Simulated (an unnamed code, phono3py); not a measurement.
# Scattering channels in BAs (F-43m), one at a time, part 3 of 6

Aim: with force constants in hand, see how mesh, solver, isotopes and boundaries change the conductivity of BAs.

Measurements to reproduce:
- thermal conductivity 1160 W/m/K near room temperature (given in “Boron isotope effect on the thermal conductivity of boron arsenide single crystals”, 2019, arxiv:1910.02152)
- thermal conductivity 1000 W/m/K near room temperature (given in “Thermal expansion coefficient and lattice anharmonicity of cubic boron arsenide”, 2019, arxiv:1903.01668)

The unnamed code and phono3py 4.10.0; DFT r2SCAN, scalar-relativistic, plane waves, PAW (the session's first sound run).

So far, κ at 300 K (W/m/K): step 3 (relaxation-time solution) 1786; step 8 (q-mesh of the transport sums 11×11×11) 1928; step 9 (q-mesh of the transport sums 15×15×15) 1830; step 10 (q-mesh of the transport sums 21×21×21) 1785; step 11 (q-mesh of the transport sums 25×25×25) 1780.

## (13) Boundary scattering, third order supercell 3×3×3, supercell 6×6×6

A boundary term v/L is added to each rate, a simple model of grains or a thin sample.

This step: DFT r2SCAN, scalar-relativistic, plane waves, PAW; phono3py on the unnamed code's force constants (phono3py 4.10.0).

Input file phono3py.yaml:

```yaml
phono3py:
  version: "4.10.0"
  frequency_unit_conversion_factor: 15.633302
  symmetry_tolerance: 1.00000e-05

physical_unit:
  atomic_mass: "AMU"
  length: "angstrom"

space_group:
  type: "F-43m"
  number: 216
  Hall_symbol: "F -4 2 3"

primitive_matrix:
- [  1.000000000000000,  0.000000000000000,  0.000000000000000 ]
- [  0.000000000000000,  1.000000000000000,  0.000000000000000 ]
- [  0.000000000000000,  0.000000000000000,  1.000000000000000 ]

supercell_matrix:
- [   3,   0,   0 ]
- [   0,   3,   0 ]
- [   0,   0,   3 ]

# [primitive_cell block left out]
unit_cell:
  lattice:
  - [     0.000000000000000,     2.391917179200000,     2.391917179200000 ] # a
  - [     2.391917179200000,     0.000000000000000,     2.391917179200000 ] # b
  - [     2.391917179200000,     2.391917179200000,     0.000000000000000 ] # c
  points:
  - symbol: B # 1
    coordinates: [  0.000000000000000,  0.000000000000000,  0.000000000000000 ]
    mass: 10.810000
    reduced_to: 1
  - symbol: As # 2
    coordinates: [  0.250000000000000,  0.250000000000000,  0.250000000000000 ]
    mass: 74.921595
    reduced_to: 2

# [supercell block left out]
phonon_supercell_matrix:
- [   6,   0,   0 ]
- [   0,   6,   0 ]
- [   0,   0,   6 ]

# [phonon_primitive_cell block left out]
# [phonon_supercell block left out]
nac:
  born_effective_charge:
  - # 1 (B)
    - [ -0.371683433649661,  0.000000000000000,  0.000000000000000 ]
    - [  0.000000000000000, -0.371683433649661,  0.000000000000000 ]
    - [  0.000000000000000,  0.000000000000000, -0.371683433649661 ]
  - # 2 (As)
    - [  0.371683433649661,  0.000000000000000,  0.000000000000000 ]
    - [  0.000000000000000,  0.371683433649661,  0.000000000000000 ]
    - [  0.000000000000000,  0.000000000000000,  0.371683433649661 ]
  dielectric_constant:
    - [  9.318114427718164,  0.000000000000000,  0.000000000000000 ]
    - [  0.000000000000000,  9.318114427718164,  0.000000000000000 ]
    - [  0.000000000000000,  0.000000000000000,  9.318114427718163 ]
  unit_conversion_factor: 14.399645
```

The run is started by

```sh
$ phono3py phono3py.yaml --mesh 23 23 23 --br --isotope --boundary-mfp 10 --ts 100 150 200 300 400 500 600 800
```

Output:

```text
[banner, memory and clock lines left out]
Rust backend (phonors) using rayon (8 threads).
Running in phono3py.load mode.
Spglib version 2.8.0
----------------------------- General settings -----------------------------
Run mode: conductivity-RTA
HDF5 data compression filter: gzip
Crystal structure was read from "phono3py.yaml".
Supercell (dim): [3 3 3]
Phonon supercell (dim-fc2): [6 6 6]
Primitive matrix:
  [1. 0. 0.]
  [0. 1. 0.]
  [0. 0. 1.]
Spacegroup: F-43m (216)
Use -v option to watch primitive cell, unit cell, and supercell structures.
NAC parameters were read from "phono3py.yaml".
fc3 was read from "fc3.hdf5".
fc2 was read from "fc2.hdf5".
----------------------------- Force constants ------------------------------
Max drift of fc3: -0.00040000 (xyz) -0.00040000 (xyz) -0.00040000 (xzy)
Max drift of fc2: 0.00240000 (xx) 0.00240000 (xx)
--------------------------- Calculation settings ---------------------------
Non-analytical term correction (NAC): True
NAC unit conversion factor:  14.39964
BZ integration: Tetrahedron-method
Temperature:  100.0  150.0  200.0  300.0  400.0 ... 800.0
Cutoff frequency: 0.01
Mesh sampling: [ 23 23 23 ]
Generating grid system ... [ 23 23 23 ]
fc3-r2q-transformation over three atoms: True
========================== Warning ==========================
 Phonon frequency of band index 1 at Gamma is calculated to be 0.033755.
 But this frequency is forced to be zero.
========================== Warning ==========================
 Phonon frequency of band index 2 at Gamma is calculated to be 0.033755.
 But this frequency is forced to be zero.
========================== Warning ==========================
 Phonon frequency of band index 3 at Gamma is calculated to be 0.033755.
 But this frequency is forced to be zero.
--------------------------- Phonon calculations ----------------------------
  PRB 50, 13035(R) (1994), PRB 55, 10355 (1997)
  G-cutoff distance: 1.38, Number of G-points: 307, Lambda: 0.44
Running harmonic phonon calculations...
-------------------- Lattice thermal conductivity (RTA) --------------------
Running heat capacity calculations...
Running velocity calculations...
Running isotope scattering calculations with tetrahedron method...
======================= Grid point 0 (1/364) =======================
q-point: ( 0.00  0.00  0.00)
Boundary mean free path (micrometer): 10.00000
Mass variance parameters: 1.35e-03 0.00e+00
Number of triplets: 364
Frequency     group velocity (x, y, z)     |gv|
   0.034   (  -0.000    0.000    0.000)    0.000
   0.034   (   0.000    0.000   -0.000)    0.000
   0.034   (   0.000    0.000   -0.000)    0.000
  20.960   (   0.000   -0.000   -0.000)    0.000
  20.960   (   0.000    0.000   -0.000)    0.000
  20.960   (  -0.000    0.000    0.000)    0.000
======================= Grid point 1 (2/364) =======================
q-point: ( 0.04  0.00  0.00)
Boundary mean free path (micrometer): 10.00000
Mass variance parameters: 1.35e-03 0.00e+00
Number of triplets: 1156
Frequency     group velocity (x, y, z)     |gv|
   0.755   ( -27.235   27.235   27.235)   47.173
   0.755   ( -27.235   27.235   27.235)   47.173
   1.286   ( -46.896   46.896   46.896)   81.225
  20.928   (   2.276   -2.276   -2.276)    3.942
  20.928   (   2.276   -2.276   -2.276)    3.942
  21.032   (  -0.842    0.842    0.842)    1.459
[361 grid points left out]
======================= Grid point 2943 (364/364) =======================
q-point: (-0.26  0.48  0.22)
Boundary mean free path (micrometer): 10.00000
Mass variance parameters: 1.35e-03 0.00e+00
Number of triplets: 3180
Frequency     group velocity (x, y, z)     |gv|
   6.879   (   8.755    3.151    0.000)    9.305
   7.878   (  -3.955   23.959    0.000)   24.284
   8.080   (   2.084  -25.002   -0.000)   25.089
  18.611   (  -2.232   -0.750   -0.000)    2.354
  18.810   (  -1.758   -0.043   -0.000)    1.759
  21.141   (   0.308   -1.580   -0.000)    1.609
=================== End of collection of collisions ===================
----------- Thermal conductivity (W/m-k) with tetrahedron method -----------
#  T(K)        xx         yy         zz         yz         xz         xy
  100.0    1927.019   1927.019   1927.019      0.000     -0.000     -0.000
  150.0    1967.846   1967.846   1967.846      0.000     -0.000     -0.000
  200.0    1810.873   1810.873   1810.873      0.000     -0.000     -0.000
  300.0    1480.534   1480.534   1480.534      0.000     -0.000     -0.000
  400.0    1233.370   1233.370   1233.370      0.000     -0.000     -0.000
  500.0    1053.028   1053.028   1053.028      0.000     -0.000     -0.000
  600.0     917.547    917.547    917.547      0.000     -0.000     -0.000
  800.0     728.935    728.935    728.935      0.000     -0.000     -0.000

Thermal conductivity related properties were written into
"kappa-m232323.hdf5".
Summary of calculation was written in "phono3py.yaml".
```

The job ended after 77 s (8 threads of Arm Neoverse V1, shared host; peak memory 0.12 GiB; 9.4 min of CPU time).

Numbers from this step:

```yaml
kappa_at_300_k: 1481 W/m/K
kappa_xx_yy_zz_at_300_k: 1481, 1481, 1481 W/m/K
```

W/m/K. Kappa, by row:

```csv
T (K),xx,yy,zz,yz,xz,xy
100,1927,1927,1927,0,0,0
150,1968,1968,1968,0,0,0
200,1811,1811,1811,0,0,0
300,1481,1481,1481,0,0,0
400,1233,1233,1233,0,0,0
500,1053,1053,1053,0,0,0
600,917.5,917.5,917.5,0,0,0
800,728.9,728.9,728.9,0,0,0
```

κ at 300 K goes from 1786 in the base run to 1481 W/(m K).

## (14) Boundary scattering, third order supercell 3×3×3, supercell 6×6×6 (run 2)

A boundary term v/L is added to each rate, a simple model of grains or a thin sample.

phono3py.yaml is that of step 13.

The run is started by

```sh
$ phono3py phono3py.yaml --mesh 23 23 23 --br --isotope --boundary-mfp 100 --ts 100 150 200 300 400 500 600 800
```

Output:

```text
[banner, memory and clock lines left out]
Rust backend (phonors) using rayon (8 threads).
Running in phono3py.load mode.
Spglib version 2.8.0
----------------------------- General settings -----------------------------
Run mode: conductivity-RTA
HDF5 data compression filter: gzip
Crystal structure was read from "phono3py.yaml".
Supercell (dim): [3 3 3]
Phonon supercell (dim-fc2): [6 6 6]
Primitive matrix:
  [1. 0. 0.]
  [0. 1. 0.]
  [0. 0. 1.]
Spacegroup: F-43m (216)
Use -v option to watch primitive cell, unit cell, and supercell structures.
[...]
----------- Thermal conductivity (W/m-k) with tetrahedron method -----------
#  T(K)        xx         yy         zz         yz         xz         xy
  100.0    2880.372   2880.372   2880.372      0.000     -0.000     -0.000
  150.0    2591.438   2591.438   2591.438      0.000     -0.000     -0.000
  200.0    2258.503   2258.503   2258.503      0.000     -0.000     -0.000
[...]
600.0    1011.820   1011.820   1011.820      0.000     -0.000     -0.000
  800.0     787.544    787.544    787.544      0.000     -0.000     -0.000

Thermal conductivity related properties were written into
"kappa-m232323.hdf5".
Summary of calculation was written in "phono3py.yaml".
```

Run time: 78 s. Hardware: 8 threads; peak memory 0.12 GiB.

Numbers from this step:

* κ at 300 K: 1746 W/m/K
* κ xx, yy, zz at 300 K: 1746, 1746, 1746 W/m/K

κ at 300 K goes from 1786 in the base run to 1746 W/(m K).

## (15) Direct solution of the linearised equation, third order supercell 3×3×3, supercell 6×6×6

Solving the linearised equation directly keeps the heat that normal processes pass on between modes; it is dearer, so the mesh may be smaller.

phono3py.yaml is that of step 14.

The run is started by

```sh
$ phono3py phono3py.yaml --mesh 19 19 19 --lbte --isotope --ts 100 300 600
```

Output:

```text
[banner, memory and clock lines left out]
Rust backend (phonors) using rayon (8 threads).
Running in phono3py.load mode.
Spglib version 2.8.0
----------------------------- General settings -----------------------------
Run mode: conductivity-LBTE
HDF5 data compression filter: gzip
Crystal structure was read from "phono3py.yaml".
Supercell (dim): [3 3 3]
Phonon supercell (dim-fc2): [6 6 6]
Primitive matrix:
  [1. 0. 0.]
  [0. 1. 0.]
  [0. 0. 1.]
Spacegroup: F-43m (216)
Use -v option to watch primitive cell, unit cell, and supercell structures.
NAC parameters were read from "phono3py.yaml".
fc3 was read from "fc3.hdf5".
fc2 was read from "fc2.hdf5".
----------------------------- Force constants ------------------------------
Max drift of fc3: -0.00040000 (xyz) -0.00040000 (xyz) -0.00040000 (xzy)
Max drift of fc2: 0.00240000 (xx) 0.00240000 (xx)
--------------------------- Calculation settings ---------------------------
Non-analytical term correction (NAC): True
NAC unit conversion factor:  14.39964
BZ integration: Tetrahedron-method
Temperatures: 100.0  300.0  600.0
Cutoff frequency: 0.01
Mesh sampling: [ 19 19 19 ]
Generating grid system ... [ 19 19 19 ]
fc3-r2q-transformation over three atoms: True
========================== Warning ==========================
 Phonon frequency of band index 1 at Gamma is calculated to be 0.033755.
 But this frequency is forced to be zero.
========================== Warning ==========================
 Phonon frequency of band index 2 at Gamma is calculated to be 0.033755.
 But this frequency is forced to be zero.
========================== Warning ==========================
 Phonon frequency of band index 3 at Gamma is calculated to be 0.033755.
 But this frequency is forced to be zero.
--------------------------- Phonon calculations ----------------------------
  PRB 50, 13035(R) (1994), PRB 55, 10355 (1997)
  G-cutoff distance: 1.38, Number of G-points: 307, Lambda: 0.44
Running harmonic phonon calculations...
------------------- Lattice thermal conductivity (LBTE) -------------------
Running heat capacity calculations...
Running velocity calculations...
Running isotope scattering calculations with tetrahedron method...
======================= Grid point 0 (1/220) =======================
q-point: ( 0.00  0.00  0.00)
Boundary mean free path (millimeter): 1000.000
Mass variance parameters: 1.35e-03 0.00e+00
Number of triplets: 220
Frequency     group velocity (x, y, z)     |gv|
   0.034   (  -0.000    0.000    0.000)    0.000
   0.034   (   0.000    0.000   -0.000)    0.000
   0.034   (   0.000    0.000   -0.000)    0.000
  20.960   (   0.000   -0.000   -0.000)    0.000
  20.960   (   0.000    0.000   -0.000)    0.000
  20.960   (  -0.000    0.000    0.000)    0.000
======================= Grid point 1 (2/220) =======================
q-point: ( 0.05  0.00  0.00)
Boundary mean free path (millimeter): 1000.000
Mass variance parameters: 1.35e-03 0.00e+00
Number of triplets: 670
Frequency     group velocity (x, y, z)     |gv|
   0.910   ( -26.969   26.969   26.969)   46.711
   0.910   ( -26.969   26.969   26.969)   46.711
   1.555   ( -46.723   46.723   46.723)   80.926
  20.914   (   2.709   -2.709   -2.709)    4.693
  20.914   (   2.709   -2.709   -2.709)    4.693
  21.037   (  -0.972    0.972    0.972)    1.684
[217 grid points left out]
======================= Grid point 1647 (220/220) =======================
q-point: (-0.26  0.47  0.21)
Boundary mean free path (millimeter): 1000.000
Mass variance parameters: 1.35e-03 0.00e+00
Number of triplets: 1810
Frequency     group velocity (x, y, z)     |gv|
   6.857   (  10.631    4.109    0.000)   11.397
   7.864   (  -4.917   23.273    0.000)   23.786
   8.100   (   2.534  -24.904   -0.000)   25.032
  18.616   (  -2.625   -0.836   -0.000)    2.755
  18.813   (  -2.149   -0.075   -0.000)    2.150
  21.142   (   0.346   -1.934   -0.000)    1.965
=================== End of collection of collisions ===================
- Collision matrix shape (1, 3, 220, 6, 3, 220, 6, 3)
- Averaging collision matrix elements by phonon degeneracy [0.076s]
- Making collision matrix symmetric (Rust) [0.009s]
Diagonalize by scipy.linalg.lapack.dsyev sum=4.2e+02 d=0.0e+00 [73.327s]
Pinv by ignoring 1026/3960 dims under abs(eig)<1.0e-08 (np.dot) [0.012s]
----------- Thermal conductivity (W/m-k) with tetrahedron method -----------
#  T(K)        xx         yy         zz         yz         xz         xy
  100.0    4664.852   4664.852   4664.852      0.000      0.000     -0.000
  (RTA)    3150.069   3150.069   3150.069      0.000     -0.000     -0.000
Diagonalize by scipy.linalg.lapack.dsyev sum=4.2e+02 d=-2.8e-13 [73.327s]
Pinv by ignoring 1026/3960 dims under abs(eig)<1.0e-08 (np.dot) [0.012s]
#  T(K)        xx         yy         zz         yz         xz         xy
  300.0    3125.038   3125.038   3125.038      0.000      0.000     -0.000
  (RTA)    1797.106   1797.106   1797.106      0.000     -0.000     -0.000
Diagonalize by scipy.linalg.lapack.dsyev sum=4.3e+02 d=-5.7e-14 [73.696s]
Pinv by ignoring 1026/3960 dims under abs(eig)<1.0e-08 (np.dot) [0.012s]
#  T(K)        xx         yy         zz         yz         xz         xy
  600.0    1919.350   1919.350   1919.350      0.000     -0.000     -0.000
  (RTA)    1034.139   1034.139   1034.139      0.000     -0.000     -0.000
Thermal conductivity related properties were written into
"kappa-m191919.hdf5".
Eigenvalues of collision matrix were written into "coleigs-m191919.hdf5"
Summary of calculation was written in "phono3py.yaml".
```

It took 4.2 min on 8 threads; peak memory 0.5 GiB; 7.1 min of CPU time.

Numbers from this step:

* κ at 300 K: 3125 W/m/K
* κ xx, yy, zz at 300 K: 3125, 3125, 3125 W/m/K

W/m/K. Kappa, by row:

```csv
T (K),xx,yy,zz,yz,xz,xy,RTA mean
100,4665,4665,4665,0,0,0,3150
300,3125,3125,3125,0,0,0,1797
600,1919,1919,1919,0,0,0,1034
```

On this mesh the direct solution gives 3125 W/(m K) at 300 K; the base run used another mesh, so the two can't be set side by side.

Between step 3 and this run (q-mesh of the transport sums 19×19×19 and solver LBTE) the value for the κ at 300 K moves from 1786 W/m/K to 3125 W/m/K (+75 %).

(Part 3 of 6 ends here.)

[Logs are printed without paths, hosts, clocks, repeated set-up lines and the standing remarks that a program may print on its own settings, such as how far it seeks lower states.]

[Hosts, paths, dates, database ids (printed as entryN), source tags and the programs' standing remarks are cut or masked in the printed files.]

[A step with changed settings may run another functional than the one named; its input shows which.]

[Pressures of single members of a volume series are the stress at the run's cutoff; with an incomplete basis they can lie off −dE/dV of the same runs, and they are not shown converged.]
